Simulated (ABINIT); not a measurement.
# Quasiparticle gap of LiBr (Fm-3m) in ABINIT, part 2 of 3

Aim: the G0W0 gap of LiBr (Fm-3m) on PBE, step by step.

ABINIT 10.8.3; PBE and many-body steps on it, plane waves. Known limits of the many-body steps: not at the basis limit; no spin-orbit coupling; coarse k mesh.

So far. Step 2 (Ground state): The gap is direct, at Γ.

## (3) Bands along the symmetry lines

Level of this step: DFT, PBE, plane waves, norm-conserving pseudopotentials (ABINIT).

Levels along a band path, at the cheap level, show where the edges lie and whether the meshes to come will hold them.

run.abi

```
acell 3*1.0 Angstrom
rprim 
  0.000000000000 2.750650000000 2.750650000000
  2.750650000000 0.000000000000 2.750650000000
  2.750650000000 2.750650000000 0.000000000000
ntypat 2
znucl 3 35
natom 2
typat 1 2
xred 
  0.000000000000 0.000000000000 0.000000000000
  0.500000000000 0.500000000000 0.500000000000
pp_dirpath "pseudos"
pseudos "Li.upf, Br.upf"
ecut 33
iscf -2
irdden 1
kptopt 0
nkpt 50
kpt 
  0.00000000 0.00000000 0.00000000
  0.06250000 0.00000000 0.06250000
  0.12500000 0.00000000 0.12500000
  0.18750000 0.00000000 0.18750000
  0.25000000 0.00000000 0.25000000
  0.31250000 0.00000000 0.31250000
  0.37500000 0.00000000 0.37500000
  0.43750000 0.00000000 0.43750000
  0.50000000 0.00000000 0.50000000
  0.51562500 0.03125000 0.51562500
  0.53125000 0.06250000 0.53125000
  0.54687500 0.09375000 0.54687500
  0.56250000 0.12500000 0.56250000
  0.57812500 0.15625000 0.57812500
  0.59375000 0.18750000 0.59375000
  0.60937500 0.21875000 0.60937500
  0.62500000 0.25000000 0.62500000
  0.37500000 0.37500000 0.75000000
  0.32812500 0.32812500 0.65625000
  0.28125000 0.28125000 0.56250000
  0.23437500 0.23437500 0.46875000
  0.18750000 0.18750000 0.37500000
  0.14062500 0.14062500 0.28125000
  0.09375000 0.09375000 0.18750000
  0.04687500 0.04687500 0.09375000
  0.00000000 0.00000000 0.00000000
  0.06250000 0.06250000 0.06250000
  0.12500000 0.12500000 0.12500000
  0.18750000 0.18750000 0.18750000
  0.25000000 0.25000000 0.25000000
  0.31250000 0.31250000 0.31250000
  0.37500000 0.37500000 0.37500000
  0.43750000 0.43750000 0.43750000
  0.50000000 0.50000000 0.50000000
  0.50000000 0.46875000 0.53125000
  0.50000000 0.43750000 0.56250000
  0.50000000 0.40625000 0.59375000
  0.50000000 0.37500000 0.62500000
  0.50000000 0.34375000 0.65625000
  0.50000000 0.31250000 0.68750000
  0.50000000 0.28125000 0.71875000
  0.50000000 0.25000000 0.75000000
  0.50000000 0.21875000 0.71875000
  0.50000000 0.18750000 0.68750000
  0.50000000 0.15625000 0.65625000
  0.50000000 0.12500000 0.62500000
  0.50000000 0.09375000 0.59375000
  0.50000000 0.06250000 0.56250000
  0.50000000 0.03125000 0.53125000
  0.50000000 0.00000000 0.50000000
istwfk *1
nband 12
nbdbuf 2
tolwfr 1e-08
nstep 40
prtwf 0
prtvol 0
indata_prefix "in"
outdata_prefix "out"
tmpdata_prefix "tmp"
```

The run is started by

```
$ OMP_NUM_THREADS=1 mpirun -n 4 abinit run.abi > log
```

Numbers of over 12 decimals in the logs are rounded to 6 here.

What it wrote:

```text
.Version 10.8.3 of ABINIT. v10.8.2 released Aug 2026.

 Symmetries : space group Fm -3 m (#225); Bravais cF (face-center cubic)
[... echo of the input left out ...]
== DATASET  1 ==================================================================
-   mpi_nproc: 4, omp_nthreads: 1 (-1 if OMP is not activated)

--- !DatasetInfo
iteration_state: {dtset: 1, }
dimensions: {natom: 2, nkpt: 50, mband: 12, nsppol: 1, nspinor: 1, nspden: 1, mpw: 2637, }
cutoff_energies: {ecut:  33.0, pawecutdg:  -1.0, }
electrons: {nelect:   1.00000000E+01, charge:   0.00000000E+00, occopt:   1.00000000E+00, tsmear:   1.00000000E-02, }

 Real(R)+Recip(G) space primitive vectors, cartesian coordinates (Bohr,Bohr^-1):
 R(1)=  0.0000000  5.1979752  5.1979752  G(1)= -0.0961913  0.0961913  0.0961913
 R(2)=  5.1979752  0.0000000  5.1979752  G(2)=  0.0961913 -0.0961913  0.0961913
 R(3)=  5.1979752  5.1979752  0.0000000  G(3)=  0.0961913  0.0961913 -0.0961913
 Unit cell volume ucvol=  2.8088762E+02 bohr^3
 Angles (23,13,12)=  6.00000000E+01  6.00000000E+01  6.00000000E+01 degrees

 getcut: wavevector=  0.0000  0.0000  0.0000  ngfft=  40  40  40
         ecut(hartree)=     33.000   => boxcut(ratio)=   2.10421

--- Pseudopotential description ------------------------------------------------
- Li Generated using ONCVPSP code by D. R. Hamann
-  3.00000   3.00000  171031                  znucl, zion, pspdat
12 -101130 1 -1 1944                          pspcod,pspxc,lmax,lloc,mmax
     nproj     2     2     0
  pspatm : epsatm=    2.74360059
         --- l  ekb(1:nproj) -->
             0   -4.951544   -1.544797
             1   -2.250661   -0.474685
 pspatm: atomic psp has been read  and splines computed

- Br Generated using ONCVPSP code by D. R. Hamann
- 35.00000   7.00000  171031                  znucl, zion, pspdat
12 -101130 2 -1 1098                          pspcod,pspxc,lmax,lloc,mmax
     nproj     2     2     2
  pspatm : epsatm=   11.64859065
         --- l  ekb(1:nproj) -->
             0    8.455549    0.878460
[...]
pspatm: atomic psp has been read  and splines computed

--------------------------------------------------------------------------------

================================================================================
 prteigrs : about to open file out_EIG
 Non-SCF case, kpt    1 (  0.00000  0.00000  0.00000), residuals and eigenvalues=
  2.47E-09  5.81E-09  1.33E-09  1.89E-09  5.30E-09  8.12E-09  2.68E-09  4.27E-09
  7.24E-09  7.81E-09  5.92E-08  1.03E-07
 -1.6073E+00 -4.7083E-01  2.2829E-02  2.2829E-02  2.2829E-02  2.0430E-01
  4.0939E-01  4.0939E-01  4.0939E-01  4.7298E-01  4.7298E-01  4.7298E-01
 Non-SCF case, kpt    2 (  0.06250  0.00000  0.06250), residuals and eigenvalues=
  7.03E-09  1.48E-09  3.19E-09  1.94E-09  3.64E-09  4.61E-09  6.64E-09  8.99E-10
  3.12E-09  3.66E-09  1.95E-09  3.57E-06
 -1.6072E+00 -4.7003E-01  1.7366E-02  2.0952E-02  2.0952E-02  2.1225E-01
[...]
Non-SCF case, kpt    3 (  0.12500  0.00000  0.12500), residuals and eigenvalues=
  4.49E-09  8.29E-09  9.25E-10  1.15E-09  1.68E-09  7.44E-09  2.08E-09  5.65E-09
  7.92E-09  9.27E-09  8.72E-09  9.05E-05
[...]
Non-SCF case, kpt   49 (  0.50000  0.03125  0.53125), residuals and eigenvalues=
[...]
Non-SCF case, kpt   50 (  0.50000  0.00000  0.50000), residuals and eigenvalues=
[...]
-1.6072E+00 -4.4658E-01 -8.2814E-02 -1.8860E-02 -1.8860E-02  2.5238E-01
  2.8458E-01  4.4981E-01  4.7990E-01  4.7990E-01  6.0339E-01  6.6821E-01

--- !ResultsGS
iteration_state: {dtset: 1, }
comment   : Summary of ground state results
lattice_vectors:
- [  0.0000000,   5.1979752,   5.1979752, ]
- [  5.1979752,   0.0000000,   5.1979752, ]
- [  5.1979752,   5.1979752,   0.0000000, ]
lattice_lengths: [   7.35105,    7.35105,    7.35105, ]
lattice_angles: [ 60.000,  60.000,  60.000, ] # degrees, (23, 13, 12)
lattice_volume:   2.8088762E+02
convergence: {deltae:  0.000E+00, res2:  0.000E+00, residm:  9.943E-09, diffor:  0.000E+00, }
etotal    :  -2.30510544E+01
entropy   :   0.00000000E+00
fermie    :   2.28292420E-02
cartesian_stress_tensor: null
pressure_GPa: null
xred      :
- [  0.0000E+00,   0.0000E+00,   0.0000E+00, Li]
- [  5.0000E-01,   5.0000E-01,   5.0000E-01, Br]
cartesian_forces: null
force_length_stats: {min: null, max: null, mean: null, }

 Integrated electronic density in atomic spheres:
 ------------------------------------------------
 Atom  Sphere_radius  Integrated_density
[...]
================================================================================

 ----iterations are completed or convergence reached----

 Mean square residual over all n,k,spin=   43.051E-10; max=  99.430E-10
 reduced coordinates (array xred) for    2 atoms
       0.000000000000      0.000000000000      0.000000000000
       0.500000000000      0.500000000000      0.500000000000

 cartesian coordinates (angstrom) at end:
[...]
length scales=  1.889726125908  1.889726125908  1.889726125908 bohr
              =  1.000000000000  1.000000000000  1.000000000000 angstroms
 prteigrs : about to open file out_EIG
 Eigenvalues (hartree) for nkpt=  50  k points:
 kpt#   1, nband= 12, wtk=  1.00000, kpt=  0.0000  0.0000  0.0000 (reduced coord)
[...]
kpt#   2, nband= 12, wtk=  1.00000, kpt=  0.0625  0.0000  0.0625 (reduced coord)
[...]
kpt#   3, nband= 12, wtk=  1.00000, kpt=  0.1250  0.0000  0.1250 (reduced coord)
[...]
kpt#  49, nband= 12, wtk=  1.00000, kpt=  0.5000  0.0313  0.5313 (reduced coord)
  -1.60719   -0.44659   -0.08235   -0.01972   -0.01886    0.25358    0.28634    0.44828
   0.47317    0.48074    0.60956    0.66665
 kpt#  50, nband= 12, wtk=  1.00000, kpt=  0.5000  0.0000  0.5000 (reduced coord)
  -1.60719   -0.44658   -0.08281   -0.01886   -0.01886    0.25238    0.28458    0.44981
   0.47990    0.47990    0.60339    0.66821

== END DATASET(S) ==============================================================
================================================================================

 -outvars: echo values of variables after computation  --------
            nband          12
             nkpt          50
          spgroup         225
 [... the other variables as echoed above ...]

 Calculation completed.
```

Elapsed: 15 s, on 4 MPI ranks of AMD EPYC 7571, shared host; peak memory 0.29 GiB.

This step gave:

```yaml
gap: 4.933 eV
k_of_the_valence_top: 0.0938, 0.0938, 0.1875
k_of_the_conduction_bottom: 0, 0, 0
least_direct_gap: 4.938 eV
```

The gap is 4.933 eV, −0.005 eV from the run before at this level.

The electronic bands at the labelled points (eV, zero at the top of the highest filled band; v1 is the highest filled band, c1 the lowest empty one):

```
    point      v4     v3     v2     v1    c1     c2     c3     c4
        Γ  -13.44   0.00   0.00   0.00  4.93  10.51  10.51  10.51
  halfway  -13.13  -1.59  -0.62  -0.62  7.16   8.25   8.36  11.05
        X  -12.78  -2.88  -1.14  -1.14  6.24   7.12  11.61  12.43
  halfway  -12.78  -2.78  -1.38  -1.07  6.42   7.54  11.30  11.59
        U  -12.80  -2.49  -1.85  -0.86  6.64   8.73  10.30  10.57
jump to K  -12.80  -2.49  -1.85  -0.86  6.64   8.73  10.30  10.57
  halfway  -13.12  -1.81  -0.90  -0.09  6.72   8.86   8.96   9.34
        Γ  -13.44   0.00   0.00   0.00  4.93  10.51  10.51  10.51
  halfway  -13.21  -1.68  -0.14  -0.14  5.97   9.20   9.20   9.74
        L  -12.97  -2.88  -0.27  -0.27  5.62   8.11   8.11  11.75
  halfway  -12.88  -2.60  -1.34  -0.61  7.06   7.88   9.22  10.67
        W  -12.78  -2.14  -2.14  -1.14  8.01   8.57   9.45   9.45
  halfway  -12.78  -2.68  -1.47  -1.14  6.76   7.83  10.60  10.98
        X  -12.78  -2.88  -1.14  -1.14  6.24   7.12  11.61  12.43
```

The electronic bands as a text plot (rows in eV, shown from -8.0 to 10.6 only):

```
   10.2 |++++     +       ++       ++++++++  ++        ++  ++
    9.4 |  ++   ++         ++++++++++    ++++         +++++ +
    8.6 |    +++         ++ +++++            +++    ++   ++++
    7.9 |     ++++     ++                       ++++++++++++ ++
    7.1 |     +++++++++    ++++++                     +     ++ ++
    6.3 |    +    +++++++++      ++         +       ++        +++
    5.5 |  ++                      +++   +++ +++++++
    4.8 |++                           +++
    4.0 |
    3.2 |
    2.4 |
    1.7 |
    0.9 |
    0.1 |****                 *******************
   -0.7 |  ********     ******  *****    **      ********
   -1.4 |    ***   *******  **** **        **         ** ********
   -2.2 |       ***      ********            ***       ******
   -3.0 |          ******                       *******      ****
   -3.7 |
   -4.5 |
   -5.3 |
   -6.1 |
   -6.8 |
   -7.6 |
         Γ           X  U|K            Γ         L        W     X
```

## (4) Empty states on the mesh, 4×4×4 mesh, 59 bands

The sums over transitions need many empty states on a uniform mesh; this step solves for them.

run.abi

```
acell 3*1.0 Angstrom
rprim 
  0.000000000000 2.750650000000 2.750650000000
  2.750650000000 0.000000000000 2.750650000000
  2.750650000000 2.750650000000 0.000000000000
ntypat 2
znucl 3 35
natom 2
typat 1 2
xred 
  0.000000000000 0.000000000000 0.000000000000
  0.500000000000 0.500000000000 0.500000000000
pp_dirpath "pseudos"
pseudos "Li.upf, Br.upf"
ecut 33
ngkpt 4 4 4
nshiftk 1
shiftk 0 0 0
kptopt 1
chksymbreak 0
iscf -2
irdden 1
istwfk *1
nband 59
nbdbuf 4
tolwfr 1e-09
nstep 60
prtvol 0
indata_prefix "in"
outdata_prefix "out"
tmpdata_prefix "tmp"
```

What it wrote:

```text
.Version 10.8.3 of ABINIT. v10.8.2 released Aug 2026.

 Symmetries : space group Fm -3 m (#225); Bravais cF (face-center cubic)
[... echo of the input left out ...]
== DATASET  1 ==================================================================
-   mpi_nproc: 4, omp_nthreads: 1 (-1 if OMP is not activated)

--- !DatasetInfo
iteration_state: {dtset: 1, }
dimensions: {natom: 2, nkpt: 8, mband: 59, nsppol: 1, nspinor: 1, nspden: 1, mpw: 2637, }
cutoff_energies: {ecut:  33.0, pawecutdg:  -1.0, }
electrons: {nelect:   1.00000000E+01, charge:   0.00000000E+00, occopt:   1.00000000E+00, tsmear:   1.00000000E-02, }

 Real(R)+Recip(G) space primitive vectors, cartesian coordinates (Bohr,Bohr^-1):
 R(1)=  0.0000000  5.1979752  5.1979752  G(1)= -0.0961913  0.0961913  0.0961913
 R(2)=  5.1979752  0.0000000  5.1979752  G(2)=  0.0961913 -0.0961913  0.0961913
 R(3)=  5.1979752  5.1979752  0.0000000  G(3)=  0.0961913  0.0961913 -0.0961913
 Unit cell volume ucvol=  2.8088762E+02 bohr^3
 Angles (23,13,12)=  6.00000000E+01  6.00000000E+01  6.00000000E+01 degrees

 getcut: wavevector=  0.0000  0.0000  0.0000  ngfft=  40  40  40
         ecut(hartree)=     33.000   => boxcut(ratio)=   2.10421

--- Pseudopotential description ------------------------------------------------
- Li Generated using ONCVPSP code by D. R. Hamann
-  3.00000   3.00000  171031                  znucl, zion, pspdat
12 -101130 1 -1 1944                          pspcod,pspxc,lmax,lloc,mmax
     nproj     2     2     0
  pspatm : epsatm=    2.74360059
         --- l  ekb(1:nproj) -->
             0   -4.951544   -1.544797
             1   -2.250661   -0.474685
 pspatm: atomic psp has been read  and splines computed

- Br Generated using ONCVPSP code by D. R. Hamann
- 35.00000   7.00000  171031                  znucl, zion, pspdat
12 -101130 2 -1 1098                          pspcod,pspxc,lmax,lloc,mmax
     nproj     2     2     2
  pspatm : epsatm=   11.64859065
         --- l  ekb(1:nproj) -->
             0    8.455549    0.878460
[...]
pspatm: atomic psp has been read  and splines computed

--------------------------------------------------------------------------------

================================================================================
 prteigrs : about to open file out_EIG
 Non-SCF case, kpt    1 (  0.00000  0.00000  0.00000), residuals and eigenvalues=
  1.10E-10  5.48E-10  3.57E-11  5.34E-10  9.75E-10  3.86E-10  5.58E-11  4.03E-10
  8.58E-10  9.65E-11  1.27E-10  4.67E-10  3.92E-11  2.47E-10  3.18E-10  1.20E-10
  4.09E-11  7.47E-11  5.46E-10  1.23E-10  6.30E-10  8.69E-10  3.05E-11  1.66E-10
[...]
-1.6073E+00 -4.7083E-01  2.2829E-02  2.2829E-02  2.2829E-02  2.0430E-01
  4.0939E-01  4.0939E-01  4.0939E-01  4.7298E-01  4.7298E-01  4.7298E-01
  5.0909E-01  5.0909E-01  5.3549E-01  8.4102E-01  1.1043E+00  1.1043E+00
[...]
1.8123E+00  1.8442E+00  1.8442E+00  1.8442E+00  1.9262E+00  1.9262E+00
  1.9262E+00  1.9743E+00  1.9743E+00  1.9919E+00  1.9919E+00  1.9919E+00
  2.0239E+00  2.0239E+00  2.0239E+00  2.0419E+00  2.0834E+00
 prteigrs : prtvol=0 or 1, do not print more k-points.

--- !ResultsGS
iteration_state: {dtset: 1, }
comment   : Summary of ground state results
lattice_vectors:
- [  0.0000000,   5.1979752,   5.1979752, ]
- [  5.1979752,   0.0000000,   5.1979752, ]
- [  5.1979752,   5.1979752,   0.0000000, ]
lattice_lengths: [   7.35105,    7.35105,    7.35105, ]
lattice_angles: [ 60.000,  60.000,  60.000, ] # degrees, (23, 13, 12)
lattice_volume:   2.8088762E+02
convergence: {deltae:  0.000E+00, res2:  0.000E+00, residm:  9.843E-10, diffor:  0.000E+00, }
etotal    :  -2.30510544E+01
entropy   :   0.00000000E+00
fermie    :   2.28292420E-02
cartesian_stress_tensor: null
pressure_GPa: null
xred      :
- [  0.0000E+00,   0.0000E+00,   0.0000E+00, Li]
- [  5.0000E-01,   5.0000E-01,   5.0000E-01, Br]
cartesian_forces: null
force_length_stats: {min: null, max: null, mean: null, }

 Integrated electronic density in atomic spheres:
 ------------------------------------------------
 Atom  Sphere_radius  Integrated_density
[...]
================================================================================

 ----iterations are completed or convergence reached----

 Mean square residual over all n,k,spin=   38.987E-11; max=  98.431E-11
 reduced coordinates (array xred) for    2 atoms
[...]
0.500000000000      0.500000000000      0.500000000000

 cartesian coordinates (angstrom) at end:
    1      0.000000     0.000000     0.000000
    2      2.750650     2.750650     2.750650
 length scales=  1.889726125908  1.889726125908  1.889726125908 bohr
              =  1.000000000000  1.000000000000  1.000000000000 angstroms
 prteigrs : about to open file out_EIG
 Eigenvalues (hartree) for nkpt=   8  k points:
 kpt#   1, nband= 59, wtk=  0.01563, kpt=  0.0000  0.0000  0.0000 (reduced coord)
[...]
1.81228    1.81228    1.81228    1.84422    1.84422    1.84422    1.92619    1.92619
   1.92619    1.97432    1.97432    1.99186    1.99186    1.99186    2.02391    2.02391
   2.02391    2.04187    2.08342
 prteigrs : prtvol=0 or 1, do not print more k-points.

== END DATASET(S) ==============================================================
================================================================================

 -outvars: echo values of variables after computation  --------
            nband          59
             nkpt           8
          spgroup         225
 [... the other variables as echoed above ...]

 Calculation completed.
```

Wall time 22 s (4 MPI ranks); peak memory 0.3 GiB; 87 s of CPU time.

This step gave:

```
gap                                                           : 4.938 eV
k of the valence top                                          : 0, 0, 0
k of the conduction bottom                                    : 0, 0, 0
least direct gap                                              : 4.938 eV
k points computed                                             : 8
lowest point of the top converged band, above the valence top : 54.4522 eV
```

On this mesh the gap is 4.938 eV.

## (5) Screening, 4×4×4 mesh, 55 bands, screening to 130.6 eV

The RPA dielectric matrix is built and inverted for each q.

This step: RPA screening on PBE, plane waves, norm-conserving pseudopotentials.

Changes to run.abi since step 4:

```diff
@@ -20,10 +20,11 @@
 chksymbreak 0
-iscf -2
-irdden 1
 istwfk *1
-nband 59
-nbdbuf 4
-tolwfr 1e-09
-nstep 60
-prtvol 0
+occopt 1
+irdwfk 1
+optdriver 3
+nband 55
+ecuteps 4.8
+inclvkb 2
+awtr 1
+symchi 1
 indata_prefix "in"
```

What it wrote:

```text
.Version 10.8.3 of ABINIT. v10.8.2 released Aug 2026.

 Symmetries : space group Fm -3 m (#225); Bravais cF (face-center cubic)
[... echo of the input left out ...]
== DATASET  1 ==================================================================
-   mpi_nproc: 4, omp_nthreads: 1 (-1 if OMP is not activated)

--- !DatasetInfo
iteration_state: {dtset: 1, }
dimensions: {natom: 2, nkpt: 8, mband: 55, nsppol: 1, nspinor: 1, nspden: 1, mpw: 2637, }
cutoff_energies: {ecut:  33.0, pawecutdg:  -1.0, }
electrons: {nelect:   1.00000000E+01, charge:   0.00000000E+00, occopt:   1.00000000E+00, tsmear:   1.00000000E-02, }

 SCREENING: Calculation of the susceptibility and dielectric matrices

 Based on a program developped by R.W. Godby, V. Olevano, G. Onida, and L. Reining.
 Incorporated in ABINIT by V. Olevano, G.-M. Rignanese, and M. Torrent.
.Using double precision arithmetic ; gwpc =  8

[... cell and pseudopotentials left out ...]
--------------------------------------------------------------------------------

 ==== K-mesh for the wavefunctions ====
 Number of points in the irreducible wedge :     8
[... list of points left out ...]
 Together with 48 symmetry operations and time-reversal symmetry
 yields    64 points in the full Brillouin Zone.

 ==== Q-mesh for the screening function ====
 Number of points in the irreducible wedge :     8
[... list of points left out ...]
 Together with 48 symmetry operations and time-reversal symmetry
 yields    64 points in the full Brillouin Zone.

 setmesh: FFT mesh size selected  =    25x   25x   25
          total number of points  =        15625

 vcoul_init : cutoff-mode = AUXILIARY_FUNCTION
 q-points for optical limit:   1
     1)      0.000010    0.000020    0.000030

- screening: taking advantage of time-reversal symmetry
- Maximum band index for partially occupied states nbvw = 5
- Remaining bands to be divided among processors   nbcw = 50
- Number of bands treated by each node ~12

 Number of electrons calculated from density =   10.0000; Expected =   10.0000
 average of density, n =  0.035601
 r_s =    1.8857
 omega_plasma =   18.2008 [eV]

 calculating chi0 at frequencies [eV] :
  1    0.000000E+00    0.000000E+00
  2    0.000000E+00    1.820075E+01

--------------------------------------------------------------------------------
  q-point number  1        q = ( 0.000000, 0.000000, 0.000000) [r.l.u.]
--------------------------------------------------------------------------------
[... chi0 elements left out ...]
 For q-point:  0.000010 0.000020 0.000030
  dielectric constant =   3.3396
  dielectric constant without local fields =   3.9502

  Average fulfillment of the sum rule on Im[epsilon] for q-point    1 :     74.96  [%]
[... wings left out ...]
  q-point number  2        q = ( 0.250000, 0.000000, 0.000000) [r.l.u.]
--------------------------------------------------------------------------------
[... chi0 elements left out ...]
  Average fulfillment of the sum rule on Im[epsilon] for q-point    2 :     87.67  [%]

 [... 6 further q-points ...]
```

Run time: 10 s. Hardware: 4 MPI ranks; peak memory 0.5 GiB; 41 s of CPU time.

Numbers from this step:

```yaml
eps_infinity_with_local_fields_on_this_mesh_along_the_program_s_q_direction: 3.340
the_same_without_local_fields: 3.950
plasma_frequency: 18.20 eV
plane_waves_in_the_screening_matrix: 137
```

Local fields lower ε∞ by 15 %. On a Γ-centred mesh this coarse the value itself is usually too large, while a short band sum pulls it down.

(Part 2 of 3 ends here.)

[Paths, hosts, dates, memory and timing lines, banners, echoed tables and standing remarks are left out of the program output.]

[Logs are printed without paths, hosts, clocks, repeated set-up lines and the standing remarks that a program may print on its own settings, such as how far it seeks lower states.]

[Runs of the session that timed out or met a known fault of the program may be left out.]

[Hosts, paths, dates, database ids (printed as entryN), source tags and the programs' standing remarks are cut or masked in the printed files.]

[G0W0 gaps are taken among the corrected bands and points alone; a level outside them can change the order at an edge.]

[Where the unnamed code stands beside ABINIT at settings called matched, ABINIT's density can come from a denser mesh and the files from another edition; pairs whose starting gaps differed by over 0.03 eV were left out, so agreement reads better than it is.]
